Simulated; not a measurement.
# H_i (antibonding, by Br) in BiBrO (P4/nmm), charge +1, part 2 of 2

Wanted: the geometry of H_i (antibonding, by Br) at charge +1 in BiBrO (P4/nmm), and the states that it brings. We take a cell of 48 host atoms with 1 H put in.

Plane-wave PAW DFT, r2SCAN; relaxation and single points of a defect supercell at fixed charge in a uniform background.

So far. Step 2 (Relaxing the atoms, r2SCAN): Among the atoms that came to bonding distance: Br29–H49 1.72 Å (from 2.48).

### Step 3. Single point on the relaxed structure

Level of this step: plane-wave PAW DFT, r2SCAN; single point of a charged defect supercell on the structure relaxed with r2SCAN.

The relaxed structure is kept and the sampling changed to a 2×2×2 shifted mesh. This run also reports how far each state near the gap is spread.

The sampling is now a 2×2×2 shifted mesh.

The input, qp1.point/input.yaml:

```yaml
crystal:
  checkpoint: "../qp1.relax_smeared.run"
  host: checkpoint
total_charge: 1
basis:
  ecutwfc: 500
  xc_grid: 2
hamiltonian:
  xc: r2scan
kpoints:
  mp_grid: { grid: [2, 2, 2], shift: [0.5, 0.5, 0.5] }
scf:
  occupations: { method: fermi_dirac, width: 0.01 }
  max_iter: 100
output:
  forces: true
  eigenvalues: true
  charged_corrections:
    epsilon: [7.26, 7.26, 5.05]
    static_epsilon: [52.25, 52.25, 8.43]
    defect_position: [0.500517, 0.375, 0.428176]
  eigenstates: { localisation: true }
  populations: true
  band_densities: [{ bands: [v1, v1] }, { bands: [c1, c1] }]
  write_density: true
  write_potential: true
  volumetric_format: npy
checkpoint:
  read: "../qp1.relax_smeared.run"
  write: "../qp1.point.run"
  compress: false
  write_wavefunctions: false
  write_every: 100000
```

Started as:

```bash
> dft run input.yaml --threads 4 --pin off --max-ram 7536MiB --backend cpu --events-out ev --progress --plain --runs-dir out
```

Numbers of over 12 decimals in the logs are rounded to 6 here.

Log:

```text
[...]
crystal.checkpoint: the structure is that of <dir>, a `relax` run, at its step 11: its result, under r2scan at a charge of 1 e; 49 atoms read, 0 with a starting moment; crystal.structure_sha256 for this input is
[...]
Crystal: 49 atoms, lattice volume = 1053.004 Å³
Basis set: ecut = 500 eV, 26743 PW (Γ), exchange–correlation on 162×162×128 points (8 copies of the dense FFT grid, shifted against one another)
Bands: 273, of which v1, the nominal top of the filled ones, is band 224 counted from 1 (223 counted from 0)
Symmetry: 1 space group operations
[...]
k-points: 4 of 8 (time reversal used)
[...]
SCF iter   8: F=-252401.162925 eV  HF=-252401.162925 eV  |F-HF|=6.81e-9  |Δ(HF+E_count)|=   3.37e-8  Δρ=8.21e-7  dr2=7.87e-9  dr2_τ=4.12e-10  ethr=2.23e-11  ⟨swp⟩=10.0  Hψ=7574  notcnv=0
SCF 1 converged in 8 iterations: F = -252401.162925 eV  dr2 = 7.87e-9
[...]
SCF converged after 8 iterations
Free energy (F): -252401.162925 eV
[...]
Internal energy: -252401.162925 eV  (E = F + TS)
E sigma→0 (E₀):  -252401.162925 eV
Fermi energy:    8.013801 eV
[...]
--- Forces (eV/Å), atoms counted from 1 ---
  atom   1  Bi    -0.00287579     0.00159756    -0.09794802
  atom   2  Bi    -0.01074604    -0.00886838    -0.08600107
  [... 3 atoms left out ...]
  atom   6  Br     0.00383243     0.00222329     0.07879634
  [... 1 atom left out ...]
  atom   8  Br    -0.00748907    -0.00705351    -0.11202558
  [... 9 atoms left out ...]
  atom  18  Br     0.00272837     0.00332854     0.07935463
  [... 8 atoms left out ...]
  atom  27  Bi     0.00969921     0.01204279     0.08575837
  [... 1 atom left out ...]
  atom  29  Br     0.00625307     0.00630789     0.10945070
  [... 1 atom left out ...]
  atom  31  Br    -0.00176233    -0.00403658    -0.07754585
  [... 3 atoms left out ...]
  atom  35  O      0.00434550    -0.00218046    -0.00100950
  [... 7 atoms left out ...]
  atom  43  Br    -0.00410462    -0.00214222    -0.07823401
  [... 1 atom left out ...]
  atom  45  O     -0.00158837     0.00254765    -0.00111071
  [... 3 atoms left out ...]
  atom  49  H      0.00106205    -0.00062469     0.00494629
  max |Σ_I F_I| component: 1.72e-3 eV/Å
[...]
F Makov-Payne    = n/a  (the rows are of the electrons' constant alone; dft place-levels tells what screens the charge)
[...]
--- Band table (eV) ---
[...]
[... further k-points left out ...]
--- Löwdin populations: 49 sites ---
  site symbol       q [e]
     0     Bi     13.6273
     1     Bi     13.6267
  [... 3 atoms left out ...]
     5     Br      7.4031
  [... 1 atom left out ...]
     7     Br      7.2314
  [... 9 atoms left out ...]
    17     Br      7.4031
  [... 8 atoms left out ...]
    26     Bi     13.6264
  [... 1 atom left out ...]
    28     Br      7.2485
  [... 1 atom left out ...]
    30     Br      7.4035
  [... 3 atoms left out ...]
    34      O      6.8422
  [... 7 atoms left out ...]
    42     Br      7.4035
  [... 1 atom left out ...]
    44      O      6.8422
  [... 3 atoms left out ...]
    48      H      0.8657
  spilling = 0.004113 (of n_electrons = 448.000000)
--- Band densities, each state counted as filled ---
  window                                       electrons  max residual (eV)  cut levels
  bands: [v1, v1]                               2.000000             2.1e-9           0
  bands: [c1, c1]                               2.000000             2.3e-4           0
```

It took 47 s on 4 threads of Intel Xeon 6975P-C (Granite Rapids), shared host; peak memory 6.4 GiB.

Under r2SCAN at a 2×2×2 shifted mesh the largest force component on this structure is 0.11 eV/Å, so it isn't at rest in these settings.

States next to the filling edge at the first k-point, on the run's own zero (eigenstates.tsv). The participation number counts the atoms that a state is spread over, of 49; bands count from 0.

```tsv
spin	band	energy (eV)	occupation	participation	largest share on	share
both	218	6.117	2.00	24.7	Br18	0.09
both	219	6.133	2.00	23.0	Br42	0.09
both	220	6.136	2.00	21.8	Br19	0.08
both	221	6.303	2.00	27.6	Br30	0.07
both	222	6.317	2.00	28.6	Br19	0.05
both	223	6.375	2.00	33.8	Br7	0.05
both	224	9.648	0.00	39.5	Bi28	0.04
both	225	9.995	0.00	37.2	Bi3	0.05
both	226	10.178	0.00	38.5	Bi16	0.04
both	227	10.197	0.00	38.3	Bi25	0.05
both	228	10.403	0.00	33.6	Bi3	0.07
```

Under r2SCAN at the first k-point of a 2×2×2 shifted mesh, the highest filled state is spread over 34 of 49 atoms, and the lowest empty one, 3.27 eV above it, is spread over 40 of 49 atoms.

Valence electrons by atom (Löwdin), nearest atoms first, with the excess over far atoms of the same element, which can also hold differences between inequivalent host sites (the log counts sites from 0):

```tsv
atom	distance from the centre (Å)	electrons	excess
H49	0.59	0.866	-
Br8	1.38	7.231	-0.149
Br29	2.15	7.249	-0.132
Bi27	2.87	13.626	-0.001
Br43	3.24	7.404	0.023
Br31	3.25	7.403	0.023
Br18	3.74	7.403	0.023
Br6	3.75	7.403	0.023
```

Smooth density of the highest filled band in the ac plane at fractional y = 0.375, through the centre, with atoms of Bi and Br and H within 0.45 Å of it.

Values in units of 1e-3 Å⁻³, 12 rows by 16 columns, each cell a mean:
```
0.1 0.1 0.1 0.2 0.2 0.7 0.9 0.3 0.2 0.1 0.1 0.1 0.2 0.9 0.8 0.3
0.1 0.4 0.5 0.2 0.9 0.7 0.1 1.6 0.1 0.1 0.1 0.0 1.0 1.0 0.0 0.9
0.5 2.7 3.2 1.0 0.8 2.4 2.4 1.7 0.2 0.6 0.3 0.1 1.2 2.5 1.5 1.2
1.7 3.0 2.2 2.6 0.2 0.8 1.1 0.3 0.6 1.8 0.5 0.2 0.2 1.0 1.0 0.2
1.7 4.2 3.7 2.4 0.2 0.0 0.1 0.0 0.6 0.4 1.2 0.8 0.1 0.1 0.1 0.1
0.4 1.5 1.7 0.6 0.1 0.2 0.2 0.1 0.1 0.7 1.5 0.4 0.1 0.2 0.3 0.1
0.1 0.1 0.1 0.0 0.3 1.6 1.1 0.3 0.0 0.1 0.1 0.0 0.5 2.3 2.8 1.0
0.3 0.1 0.1 0.1 0.3 1.0 0.1 0.9 0.1 0.1 0.1 0.1 1.7 3.7 2.4 3.0
0.2 1.3 1.8 0.7 0.1 0.3 1.4 0.8 0.3 1.5 1.7 0.4 1.3 3.9 3.0 2.4
0.8 1.3 1.1 2.1 0.2 0.1 0.3 0.1 1.2 2.3 1.2 1.7 0.3 1.9 2.3 0.7
0.5 0.7 0.6 1.2 0.1 0.0 0.1 0.1 0.7 1.1 0.4 1.1 0.1 0.3 0.3 0.1
0.2 0.5 0.7 0.2 0.2 0.1 0.1 0.2 0.2 0.6 0.7 0.3 0.2 0.1 0.1 0.2
```
Columns run along a (11.1 Å), rows up along c (8.5 Å). Atoms in or near the plane, at fractional coordinates: Bi at (0.37, 0.86), Bi at (0.12, 0.14), Br at (0.12, 0.67), Br at (0.39, 0.37), Bi at (0.88, 0.85), Bi at (0.63, 0.14), Br at (0.61, 0.63), Br at (0.88, 0.33), H at (0.50, 0.50).

Smooth density of the lowest empty band in the ac plane at fractional y = 0.375, through the centre, with atoms of Bi and Br and H within 0.45 Å of it.

Values in units of 1e-2 Å⁻³, 12 rows by 16 columns, each cell a mean:
```
0.3 0.7 0.7 0.3 0.4 1.1 1.3 0.6 0.3 0.6 0.8 0.3 0.4 1.3 1.6 0.8
0.1 0.2 0.2 0.1 0.1 0.3 0.3 0.2 0.1 0.2 0.2 0.1 0.1 0.3 0.3 0.2
0.0 0.1 0.1 0.0 0.2 0.6 0.6 0.2 0.0 0.1 0.1 0.0 0.2 0.5 0.6 0.3
0.1 0.1 0.1 0.1 0.3 0.8 0.9 0.3 0.0 0.2 0.1 0.1 0.3 0.9 1.1 0.5
0.1 0.2 0.2 0.1 0.1 0.2 0.2 0.1 0.1 0.1 0.1 0.1 0.1 0.3 0.3 0.1
0.0 0.1 0.1 0.0 0.0 0.0 0.0 0.1 0.2 0.1 0.1 0.0 0.0 0.1 0.1 0.0
0.0 0.1 0.1 0.1 0.0 0.1 0.1 0.1 0.1 0.1 0.1 0.0 0.0 0.1 0.1 0.0
0.1 0.4 0.4 0.2 0.1 0.1 0.1 0.1 0.1 0.3 0.4 0.2 0.1 0.2 0.2 0.1
0.3 1.0 1.1 0.5 0.1 0.1 0.2 0.1 0.2 0.8 1.1 0.5 0.1 0.1 0.1 0.1
0.1 0.4 0.5 0.2 0.0 0.1 0.1 0.0 0.1 0.3 0.5 0.2 0.0 0.1 0.1 0.0
0.3 0.3 0.3 0.3 0.1 0.2 0.3 0.1 0.2 0.3 0.2 0.2 0.1 0.2 0.2 0.1
0.5 1.7 1.7 0.6 0.3 0.9 1.1 0.4 0.4 1.4 1.6 0.7 0.3 0.8 1.0 0.4
```
Columns run along a (11.1 Å), rows up along c (8.5 Å). Atoms in or near the plane, at fractional coordinates: Bi at (0.37, 0.86), Bi at (0.12, 0.14), Br at (0.12, 0.67), Br at (0.39, 0.37), Bi at (0.88, 0.85), Bi at (0.63, 0.14), Br at (0.61, 0.63), Br at (0.88, 0.33), H at (0.50, 0.50).

Electrostatic potential energy in the ac plane at fractional y = 0.375, through the centre, with atoms of Bi and Br and H within 0.45 Å of it. With pseudopotentials it is smooth inside the atoms' cores, unlike the true potential.

Ten even steps from '0' (-81 eV) to '9' (13 eV), each cell a mean:
```
9999999998767899999999999877789
9999999987312589999999998742368
9999999985000279999999998500047
9999999985100379999999998400037
9999999997422589999999998621258
9975579998777899998899999876689
9841138999999999975458999998899
9731127999999999851126999999999
9852248999999999841116999999999
9986689999999999863248999999999
9999999999999986787789999999999
9999999999988884699999999999999
9999999999754688899999999988999
9999999998411379999999999854589
9999999998311269999999999511269
9999999999522489999999999511159
9988889999876899998889999732479
9864468999999999986457899987899
8620037899999999862004799999999
8610016899999999850002799999999
8730037999999999861003799999999
9865578999999999985346899999999
9988889999988999998888999999999
```
Columns run along a (11.1 Å; values clipped at the 3rd and 97th percentile), rows up along c (8.5 Å). Atoms in or near the plane, at fractional coordinates: Bi at (0.37, 0.86), Bi at (0.12, 0.14), Br at (0.12, 0.67), Br at (0.39, 0.37), Bi at (0.88, 0.85), Bi at (0.63, 0.14), Br at (0.61, 0.63), Br at (0.88, 0.33), H at (0.50, 0.50).

From the caveats of place-levels on the r2SCAN run of this state at a 2×2×2 shifted mesh, each cut to its opening words:

- charge +1: it parts from the run at its places by a charge that spreads by about 5 Å along one vector (1.9 Å or more is wide), by its potential at epsilon [7.26, 7.26, [...]
- charge +1: its displacements don't fall off away from the defect: farther atoms stand 0.012 Å off the host's places

### Step 4. Summary of results

```yaml
charge: +1
total_moment: none, the run has no spin polarisation
energy_gained_in_the_first_finished_relaxation_of_this_state_as_set_up: 1.13 eV, from the start as set up
largest_displacement_from_the_places_given_at_the_start: 0.60 Å
neighbours_of_h49: Br 1.69, Br 1.72, Bi 3.40, Bi 3.40, Br 3.45, Br 3.45, Br 3.45, Br 3.45 Å
highest_filled_state_at_the_first_k_point: spread over 34 of 49 atoms
lowest_empty_state_at_the_first_k_point: 3.27 eV above it, spread over 40 of 49 atoms
```

**Reading.** At charge +1 the cell relaxes by 1.13 eV from its start (a figure that depends in part on that start) in its first finished relaxation; after the last one (r2SCAN) atoms stand up to 0.60 Å from the places given at the start; at the first k-point the highest filled state is spread over 34 of 49 atoms and the lowest empty one lies 3.27 eV above it. place-levels (r2SCAN) holds charge +1 at 0 μB. The energy fell by 1.127 eV from the randomly displaced start; against the sites as typed, H49 ends farthest off, by 0.60 Å, once the mean shift is taken out. Against a neutral run at the same places, place-levels reads the difference in charge as wide (5.03 Å where it is widest against the cell, wide from 1.92 Å); the carrier so read can be that of either run. What this leaves open: the images are only 8.5 Å apart; r2SCAN makes the gap too small and tends to spread out bound carriers; spin–orbit coupling, which can matter with heavy atoms, is left out; force components of up to 0.11 eV/Å remain in a run at the final settings.

[Logs are printed without paths, hosts, clocks, repeated set-up lines and the standing remarks that a program may print on its own settings, such as how far it seeks lower states.]

[Hosts, paths, dates, database ids (printed as entryN), source tags and the programs' standing remarks are cut or masked in the printed files.]

[A defect's name tells the site on which it was built; relaxed atoms can leave that site.]

[For some hosts the program warned that the k-mesh of the response run may be too coarse for force constants and the static dielectric constant; such warnings are not shown here.]
